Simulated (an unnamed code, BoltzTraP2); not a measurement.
**MgS: band edges, effective masses and transport**

Wanted: the gap, valleys, effective masses and constant-relaxation-time transport of MgS.

Program: the unnamed code. Level of theory: DFT LDA, scalar-relativistic, plane waves, PAW. Results are calculated unless marked as measured.

### 1. Starting point

The structure is hexagonal, space group P6_3mc (No. 186). Conventional cell: a = 4.035 Å, b = 4.035 Å, c = 6.432 Å, α = 90.00°, β = 90.00°, γ = 120.00°. Nearest to Mg lie 4 S at 2.45 to 2.47 Å. S has 4 Mg at 2.45 to 2.47 Å nearest. Farther neighbours and most contacts between anions are not listed.

Coordinates:

```cif
data_structure
_symmetry_space_group_name_H-M 'P6_3mc'
_symmetry_Int_Tables_number 186
_cell_length_a 4.0346
_cell_length_b 4.0346
_cell_length_c 6.4323
_cell_angle_alpha 90.000
_cell_angle_beta 90.000
_cell_angle_gamma 120.000
_cell_volume 90.68
loop_
_atom_site_label
_atom_site_type_symbol
_atom_site_symmetry_multiplicity
_atom_site_Wyckoff_symbol
_atom_site_fract_x
_atom_site_fract_y
_atom_site_fract_z
_atom_site_occupancy
Mg1 Mg 2 b 0.66667 0.33333 0.49575 1
S1 S 2 b 0.33333 0.66667 0.37924 1
```

### 2. A first look on a coarse mesh

A coarse mesh with broad smearing shows cheaply whether there is a gap and how far the cell is from rest. The later settings follow from it.

File input.yaml:

```yaml
crystal:
  lattice:
    - [4.034622, 0.0, 0.0]
    - [-2.017311, 3.494085, 0.0]
    - [0.0, 0.0, 6.432294]
  atoms:
    - { symbol: Mg, position: [0.666667, 0.333333, 0.495755] }
    - { symbol: Mg, position: [0.333333, 0.666667, 0.995755] }
    - { symbol: S, position: [0.333333, 0.666667, 0.379244] }
    - { symbol: S, position: [0.666667, 0.333333, 0.879244] }
kpoints:
  mp_grid: { grid: [6, 6, 4] }
hamiltonian:
  xc: lda
scf:
  occupations: { method: gaussian, width: 0.1 }
output:
  forces: true
  stress: true
  eigenvalues: true
```

Launch:

```console
$ dft run input.yaml --threads 2 --pin off --max-ram 5120MiB --backend cpu --events-out ev --progress --plain --runs-dir out
```

Numbers of over 12 decimals in the logs are rounded to 6 here.

Output:

```text
Warning: the atoms were moved onto the symmetric positions of the space group found under crystal.symmetry.tolerance 1.0e-5 (fractional; no operation is sought that the atoms, as they stand in a round, miss by more than twice it, and no atom is moved by as much as it), and the run uses the moved positions. Before a round's move an operation carried an atom to 4.03e-6 Å from where it should land, the largest such dist [...]
Engine: dft, aarch64-unknown-linux-gnu
Pseudopotentials: kind: paw
Pseudopotential: Mg, paw, valence charge 10, recommended cutoff 420 eV (normal), Mg.paw
Pseudopotential: S, paw, valence charge 6, recommended cutoff 420 eV (normal), S.paw
Functional definition: SPW92
  exchange = slater_x
  correlation = pw_c
Crystal: 4 atoms, lattice volume = 90.678 Å³
Basis set: ecut = 420 eV, 1785 PW (Γ)
Bands: 20, of which v1, the nominal top of the filled ones, is band 16 counted from 1 (15 counted from 0)
Symmetry: 12 space group operations
Space group: P63mc (ITA 186), of the structure as read, at distance tolerance 4.5e-5 Å
k-points: 21 of 144 (time reversal used)
Non-local potential: Mg, projectors of the file, l = 0: 3, l = 1: 2, l = 2: 1
Non-local potential: S, projectors of the file, l = 0: 2, l = 1: 2, l = 2: 2
PAW form: soft (Blöchl's): semilocal exchange-correlation on the pseudo side does not see the compensation charge
PAW frozen core: Mg, regenerated for the run's functional, and the local potential with it (the file was generated under x = pbe(κ = 0.804, μ = 0.219515), c = pbe(β = 0.066725))
PAW frozen core: S, regenerated for the run's functional, and the local potential with it (the file was generated under x = pbe(κ = 0.804, μ = 0.219515), c = pbe(β = 0.066725))
PAW one-centre angular grid: Mg, 110 points (default); XC on 64 Gauss nodes
PAW one-centre angular grid: S, 110 points (default); XC on 64 Gauss nodes
Initial density: superposition of atomic densities (neutral atoms: chi_scale 0, normalization atom), corrected by the library's trained network
Initial wavefunctions: pseudopotential atomic-orbital guess
Functional: x = slater, c = lda
SCF iter   1: F=—  HF=-5548.038772 eV  |F-HF|=—  |Δ(HF+E_count)|=         —  Δρ=5.93e-3  dr2=2.43e-2  ethr=1.77e-3  ⟨swp⟩=5.4  Hψ=2045  notcnv=0
preconditioner: auto → Resta (q_TF=auto, 2.294 Å⁻¹)  ε∞=3.6  [insulator: Δε(μ)=3.094 eV  Ē_g=9.592 eV  σ=0.100 eV  W_gap=1.00  n_scr=22 (ndim 8)  ℏωp=15.6 eV  f_vac=0.036  D(μ)=0.00/eV (n_scr^D=0)  ε∞_Penn≈3.6]
SCF iter   2: F=—  HF=-5548.024863 eV  |F-HF|=—  |Δ(HF+E_count)|=   1.39e-2  Δρ=2.90e-3  dr2=6.84e-3  ethr=7.61e-5  ⟨swp⟩=2.3  Hψ=875  notcnv=0
SCF iter   3: F=—  HF=-5548.022340 eV  |F-HF|=—  |Δ(HF+E_count)|=   2.52e-3  Δρ=5.60e-4  dr2=2.12e-4  ethr=2.14e-5  ⟨swp⟩=3.0  Hψ=781  notcnv=0
SCF iter   4: F=—  HF=-5548.022317 eV  |F-HF|=—  |Δ(HF+E_count)|=   2.33e-5  Δρ=1.16e-4  dr2=2.46e-5  ethr=6.63e-7  ⟨swp⟩=2.0  Hψ=577  notcnv=0
SCF iter   5: F=—  HF=-5548.022314 eV  |F-HF|=—  |Δ(HF+E_count)|=   3.46e-6  Δρ=3.11e-5  dr2=8.06e-7  ethr=7.70e-8  ⟨swp⟩=2.0  Hψ=563  notcnv=0
SCF iter   6: F=-5548.022314 eV  HF=-5548.022314 eV  |F-HF|=4.38e-8  |Δ(HF+E_count)|=   6.71e-7  Δρ=9.84e-6  dr2=8.50e-8  ethr=3.13e-10  ⟨swp⟩=6.3  Hψ=2045  notcnv=0
SCF 1 converged in 6 iterations: F = -5548.022314 eV  dr2 = 8.50e-8
  greatest PAW one-centre occupation: 1.000 electrons in one spin orbital (limit 2), on the Mg atom at site 1 (counted from 0), in its partial waves of l = 1
SCF converged after 6 iterations
Free energy (F): -5548.022314 eV
Harris-Foulkes:  -5548.022314 eV  (|F-HF|=4.38e-8)
Internal energy: -5548.022314 eV  (E = F + TS)
E sigma→0 (E₀):  -5548.022314 eV
Fermi energy:    4.630505 eV
--- Per-component energies (eV) ---
  E_band       = -743.995716
  E_kinetic    = 368.775184
  E_local      = -3773.452864  (includes V_loc(G=0)·N_el)
  E_nonlocal   = 250.884236
  E_hartree    = 1365.109701
  E_xc         = -251.485373
  E_vxc        = -252.147069  (∫ρ·V_xc dr)
  E_paw        = -1680.222053  (= ΣΔE_a)
  E_vpaw       = -68.272076  (= ΣTr[D̂ρ^β])
  E_aug_tail   = 0.000002  (compensation charges beyond the density's cutoff)
  E_ewald      = -1828.238501
  E_core_change = 0.607354  (= ΣΔE_core)
  E_smearing   = -0.000000  (= −TS)
  E_closure    = 0.000000  (closes the sum)
  Σ components = -5548.022314   (vs F -5548.022314, Δ=0.00e0)
--- Forces (eV/Å), atoms counted from 1 ---
  atom   1  Mg     0.00000000     0.00000000     0.05161886
  atom   2  Mg    -0.00000000    -0.00000000     0.05161886
  atom   3  S     -0.00000000    -0.00000000    -0.05160569
  atom   4  S      0.00000000     0.00000000    -0.05160569
  max |Σ_I F_I| component: 2.63e-5 eV/Å
--- Stress (GPa, compression-positive) ---
       -2.010560       0.000000       0.000000
        0.000000      -2.010560       0.000000
        0.000000       0.000000      -2.209669
  P = ⅓ Tr σ = -2.0769 GPa (-20.769 kbar)
--- Band table (eV; the first three rows and the last of 21) ---
  k-point 0: bands = [... 12 lower, 2.4677, 2.8933, 2.8933, 3.0557, 6.2053, 7.4762, 10.3181, 10.3181]
  k-point 1: bands = [... 12 lower, 2.5265, 2.5265, 2.8273, 2.8273, 6.9153, 7.6211, 10.2830, 10.2830]
  k-point 2: bands = [... 12 lower, 2.6732, 2.6732, 2.6732, 2.6732, 7.7055, 7.7055, 10.4345, 10.4345]
  k-point 20: bands = [... 12 lower, 1.0043, 1.0043, 2.5208, 2.5208, 8.6147, 8.6147, 9.2195, 9.2195]
```

It took 1.6 s on 2 threads of Arm Neoverse V1, shared host; peak memory 0.33 GiB; 3.1 s of CPU time.

Reading the cycles: dr2 is the Hartree energy of the density residual (eV), the measure of convergence; HF is the Harris–Foulkes estimate of the energy, which meets the free energy F at convergence.

Numbers from this step:

```
free energy                         : -5548.0223 eV
pressure                            : -2.077 GPa
energy per atom                     : -1387.0056 eV
volume per atom                     : 22.67 Å³
VBM k                               : 0, 0, 0
CBM k                               : 0, 0, 0
gap on the ground-state mesh        : 3.150 eV
direct gap on the ground-state mesh : 3.150 eV
```

Force by atom:

```csv
atom,x (eV/Å),y (eV/Å),z (eV/Å),size
Mg1,0.0000,0.0000,0.0516,0.0516
Mg2,0.0000,0.0000,0.0516,0.0516
S3,0.0000,0.0000,-0.0516,0.0516
S4,0.0000,0.0000,-0.0516,0.0516
```

The cell starts stretched (-2.1 GPa), and the mesh shows a gap of 3.15 eV.

### 3. Relaxing the structure

Gaps and masses hang on the geometry, which is therefore relaxed at this level first.

input.yaml: that of step 2 with these lines changed.

```diff
@@ -15,3 +15,3 @@
 scf:
-  occupations: { method: gaussian, width: 0.1 }
+  occupations: { method: gaussian, width: 0.02 }
 output:
@@ -20 +20,6 @@
   eigenvalues: true
+relax:
+  adjacent_minimum: "off"
+  f_tol: 0.005
+  max_steps: 80
+  cell: { stress_tol: 0.05 }
```

Output:

```text
[...]
Crystal: 4 atoms, lattice volume = 90.678 Å³
Basis set: ecut = 420 eV, 1785 PW (Γ)
Bands: 20, of which v1, the nominal top of the filled ones, is band 16 counted from 1 (15 counted from 0)
Symmetry: 12 space group operations
[...]
k-points: 21 of 144 (time reversal used)
[...]
SCF iter   1: F=—  HF=-5548.038769 eV  |F-HF|=—  |Δ(HF+E_count)|=         —  Δρ=5.93e-3  dr2=2.43e-2  ethr=1.77e-3  ⟨swp⟩=6.1  Hψ=2208  notcnv=0
[...]
SCF iter   6: F=-5548.022314 eV  HF=-5548.022314 eV  |F-HF|=4.85e-8  |Δ(HF+E_count)|=   6.90e-7  Δρ=9.98e-6  dr2=9.42e-8  ethr=3.13e-10  ⟨swp⟩=6.0  Hψ=1996  notcnv=0
SCF 1 converged in 6 iterations: F = -5548.022314 eV  dr2 = 9.42e-8
[...]
relax step   1: F+E_penalty+E_count = -5548.02231421 eV  Δ(F+E_penalty+E_count) = +0.000e0 eV  max|allowed force component| = 5.161e-2 eV/Å  Δτ_max = 0.0000 Å  P = -2.077 GPa  Ω = 90.678 Å³  (6 SCF iters, dr2 threshold 1.00e-7 eV, accepted)
Crystal: 4 atoms, lattice volume = 88.368 Å³
Basis set: ecut = 420 eV, 1749 PW (Γ)
[...]
iter 1 solved again at ethr=5.14e-6 eV; its pass at ethr=3.10e-3 eV (dr2=1.65e-3 eV) is discarded
[...]
SCF iter   5: F=-5548.042514 eV  HF=-5548.042514 eV  |F-HF|=1.42e-8  |Δ(HF+E_count)|=   4.75e-7  Δρ=3.53e-6  dr2=1.56e-8  ethr=1.25e-9  ⟨swp⟩=5.0  Hψ=1719  notcnv=0
SCF 2 converged in 5 iterations: F = -5548.042514 eV  dr2 = 1.56e-8
relax step   2: F+E_penalty+E_count = -5548.04251394 eV  Δ(F+E_penalty+E_count) = -2.020e-2 eV  max|allowed force component| = 2.467e-2 eV/Å  Δτ_max = 0.0019 Å  P = -0.634 GPa  Ω = 88.368 Å³  energy of the carried Pulay correction = +9.959e-5 eV  (5 SCF iters, dr2 threshold 4.00e-7 eV, accepted)
Crystal: 4 atoms, lattice volume = 87.390 Å³
Basis set: ecut = 420 eV, 1725 PW (Γ)
[...]
SCF iter   4: F=-5548.044491 eV  HF=-5548.044491 eV  |F-HF|=7.96e-8  |Δ(HF+E_count)|=   4.17e-7  Δρ=1.24e-5  dr2=1.42e-7  ethr=1.25e-9  ⟨swp⟩=3.2  Hψ=1747  notcnv=0
SCF 3 converged in 4 iterations: F = -5548.044491 eV  dr2 = 1.42e-7
relax step   3: F+E_penalty+E_count = -5548.04449093 eV  Δ(F+E_penalty+E_count) = -1.977e-3 eV  max|allowed force component| = 3.841e-3 eV/Å  Δτ_max = 0.0019 Å  P = +0.041 GPa  Ω = 87.390 Å³  energy of the carried Pulay correction = +1.425e-4 eV  (4 SCF iters, dr2 threshold 4.00e-7 eV, accepted)
[...]
relax step   4: F+E_penalty+E_count = -5548.04451235 eV  Δ(F+E_penalty+E_count) = -2.142e-5 eV  max|allowed force component| = 2.412e-3 eV/Å  Δτ_max = 0.0015 Å  P = +0.000 GPa  Ω = 87.455 Å³  energy of the carried Pulay correction = +1.397e-4 eV  (4 SCF iters, dr2 threshold 7.89e-9 eV, accepted)
[...]
SCF iter   1: F=—  HF=-5548.044385 eV  |F-HF|=—  |Δ(HF+E_count)|=         —  Δρ=1.55e-5  dr2=2.73e-8  ethr=3.21e-7  ⟨swp⟩=3.0  Hψ=3167  notcnv=0
eigensolver tolerance schedule: the retry pair's looser diagonalisation over-reported the residual by 3755.02 of it (diagonalisation noise at 0.64 of the residual, at the tolerance the schedule requests for it); recorded, not acted on — ethr = c·dr2/N_el stays at c = 1.0e-1
SCF iter   2: F=—  HF=-5548.044385 eV  |F-HF|=—  |Δ(HF+E_count)|=   2.59e-7  Δρ=8.11e-6  dr2=8.02e-9  ethr=8.55e-11  ⟨swp⟩=3.1  Hψ=830  notcnv=0
[...]
SCF iter   5: F=-5548.044385 eV  HF=-5548.044385 eV  |F-HF|=1.82e-12  |Δ(HF+E_count)|=  8.19e-12  Δρ=7.62e-8  dr2=3.93e-12  ethr=1.00e-12  ⟨swp⟩=4.2  Hψ=1349  notcnv=0
SCF 5 converged in 5 iterations: F = -5548.044385 eV  dr2 = 3.93e-12
relax step   5: F+E_penalty+E_count = -5548.04438531 eV  Δ(F+E_penalty+E_count) = +1.270e-4 eV  max|allowed force component| = 2.399e-3 eV/Å  Δτ_max = 0.0000 Å  P = -0.000 GPa  Ω = 87.455 Å³  stress off target by 1.85e-2 GPa  SCF on the basis re-selected at this cell (its energy is not comparable with the rows above)  (5 SCF iters)
basis re-selected at this cell: Δ(F+E_penalty+E_count) = +1.270e-4 eV, ΔP = -0.001 GPa vs the last step (what re-selecting the basis moved, of the pressure what is left beyond the Pulay correction that the steps carried, after the strain that the cell walked since its last selection, with what the two solves' SCF thresholds leave and, on support functions, any second-order correction that the steps lacked; it is no m [...]
SCF converged after 5 iterations
Free energy (F): -5548.044385 eV
[...]
Internal energy: -5548.044385 eV  (E = F + TS)
E sigma→0 (E₀):  -5548.044385 eV
Fermi energy:    5.023288 eV
[...]
--- Forces (eV/Å), atoms counted from 1 ---
  atom   1  Mg     0.00000000     0.00000000    -0.00239925
  atom   2  Mg     0.00000000    -0.00000000    -0.00239925
  atom   3  S      0.00000000    -0.00000000     0.00239870
  atom   4  S      0.00000000     0.00000000     0.00239870
  max |Σ_I F_I| component: 1.10e-6 eV/Å
--- Stress (GPa, compression-positive) ---
       -0.009458       0.000000       0.000000
       -0.000000      -0.009458       0.000000
        0.000000       0.000000       0.018498
  P = ⅓ Tr σ = -0.0001 GPa (-0.001 kbar)
--- Band table (eV; the first three rows and the last of 21) ---
  k-point 0: bands = [... 12 lower, 2.7663, 3.2069, 3.2069, 3.3502, 6.6964, 7.9112, 10.7040, 10.7040]
  k-point 1: bands = [... 12 lower, 2.8271, 2.8271, 3.1384, 3.1384, 7.4093, 8.0648, 10.6610, 10.6610]
  k-point 2: bands = [... 12 lower, 2.9789, 2.9789, 2.9789, 2.9789, 8.1824, 8.1824, 10.8494, 10.8494]
  k-point 20: bands = [... 12 lower, 1.2210, 1.2210, 2.8053, 2.8053, 8.9966, 8.9966, 9.5632, 9.5632]
--- Relaxed structure (4 steps of the walk, 4 accepted, 1 SCFs on fresh bases) ---
  F+E_penalty+E_count = -5548.04438531 eV   max|allowed force component| = 2.399e-3 eV/Å   (the final SCF, on the basis selected at the relaxed cell)
  cell:  # Å, volume = 87.4546 Å³
    - [3.985227, 0.0, 0.0]
    - [-1.992614, 3.451308, 0.0]
    - [0.0, 0.0, 6.358370]
  atoms:
    - { symbol: Mg, position: [0.666667, 0.333333, 0.496586] }
    - { symbol: Mg, position: [0.333333, 0.666667, 0.996586] }
    - { symbol: S, position: [0.333333, 0.666667, 0.378413] }
    - { symbol: S, position: [0.666667, 0.333333, 0.878413] }
```

Elapsed: 8.7 s, on 2 threads; peak memory 0.35 GiB.

Step by step:

| step | energy less that of the first step (eV) | largest force component (eV/Å) | pressure (GPa) | volume (Å³) |
| --- | --- | --- | --- | --- |
| 1 | 0.0000 | 0.0516 | -2.08 | 90.68 |
| 2 | -0.0202 | 0.0247 | -0.63 | 88.37 |
| 3 | -0.0222 | 0.0038 | 0.04 | 87.39 |
| 4 | -0.0222 | 0.0024 | 0.00 | 87.45 |
| 5* | -0.0221 | 0.0024 | 0.00 | 87.45 |

Relaxation steps marked * repeat the geometry before them on a plane-wave basis chosen anew for their cell, so energy and pressure can jump there.

The run keeps the 12 symmetry operations that it works with, so distortions that break them were not tested.

```
conventional cell, symmetrised  before  after  change
                         a (Å)   4.035  3.985  -1.2 %
                         b (Å)   4.035  3.985  -1.2 %
                         c (Å)   6.432  6.358  -1.1 %
              volume (Å³/atom)   22.67  21.86  -3.6 %
```

The relaxed structure:

```xyz
4
Lattice="3.9852 0.0000 0.0000 -1.9926 3.4513 0.0000 0.0000 0.0000 6.3584" Properties=species:S:1:pos:R:3 pbc="T T T"
Mg    1.9926    1.1504    3.1575
Mg    0.0000    2.3009    6.3367
S     0.0000    2.3009    2.4061
S     1.9926    1.1504    5.5853
```

Numbers from this step:

- free energy: -5548.0444 eV
- pressure: -1.39e-4 GPa
- energy per atom: -1387.0111 eV
- volume per atom: 21.86 Å³
- gap on the ground-state mesh: 3.346 eV
- direct gap on the ground-state mesh: 3.346 eV

The relaxation ends with a largest force component of 0.0024 eV/Å and a pressure of 0.00 GPa.

### 4. Tighter thresholds

The runs that follow take small differences, which need a base closer to rest than an ordinary relaxation gives.

File input.yaml:

```yaml
crystal:
  lattice:
    - [3.9852273247, 0.0, 0.0]
    - [-1.9926136624, 3.451308103, 0.0]
    - [0.0, 0.0, 6.3583701837]
  atoms:
    - { symbol: Mg, position: [0.6666666667, 0.3333333333, 0.4965855029] }
    - { symbol: Mg, position: [0.3333333333, 0.6666666667, 0.9965855029] }
    - { symbol: S, position: [0.3333333333, 0.6666666667, 0.3784134971] }
    - { symbol: S, position: [0.6666666667, 0.3333333333, 0.8784134971] }
kpoints:
  mp_grid: { grid: [6, 6, 4] }
hamiltonian:
  xc: lda
scf:
  occupations: { method: fixed }
output:
  forces: true
  stress: true
  eigenvalues: true
relax:
  adjacent_minimum: "off"
  f_tol: 0.001
  max_steps: 60
  cell: { stress_tol: 0.01 }
```

Output:

```text
[...]
Crystal: 4 atoms, lattice volume = 87.455 Å³
Basis set: ecut = 420 eV, 1725 PW (Γ)
Bands: 20, of which v1, the nominal top of the filled ones, is band 16 counted from 1 (15 counted from 0)
Symmetry: 12 space group operations
[...]
k-points: 21 of 144 (time reversal used)
[...]
--- Relaxed structure (3 steps of the walk, 3 accepted, 1 SCFs on fresh bases) ---
[...]
cell:  # Å, volume = 87.4551 Å³
    - [3.984943, 2.886540629890149e-11, 0]
    - [-1.992471, 3.451062, 0]
    - [0, 0, 6.359317]
  atoms:
    - { symbol: Mg, position: [0.666667, 0.333333, 0.496578] }
    - { symbol: Mg, position: [0.333333, 0.666667, 0.996578] }
    - { symbol: S, position: [0.333333, 0.666667, 0.378421] }
    - { symbol: S, position: [0.666667, 0.333333, 0.878421] }
[key lines of the parts left out:]
SCF converged after 5 iterations
Free energy (F): -5548.044387 eV
Fermi energy:    3.349879 eV
P = ⅓ Tr σ = -0.0002 GPa (-0.002 kbar)
```

Elapsed: 6.9 s, on 2 threads; peak memory 0.35 GiB; 13 s of CPU time.

Little changed from the start: no atom moved by 0.005 Å and no cell edge by 0.1 %.

Numbers from this step:

```
pressure : -2.25e-4 GPa
```

(Part 1 of 3 ends here.)

[Launcher and loader lines and one remark on files are left out of these logs.]

[Logs are printed without paths, hosts, clocks, repeated set-up lines and the standing remarks that a program may print on its own settings, such as how far it seeks lower states.]

[Hosts, paths, dates, database ids (printed as entryN), source tags and the programs' standing remarks are cut or masked in the printed files.]
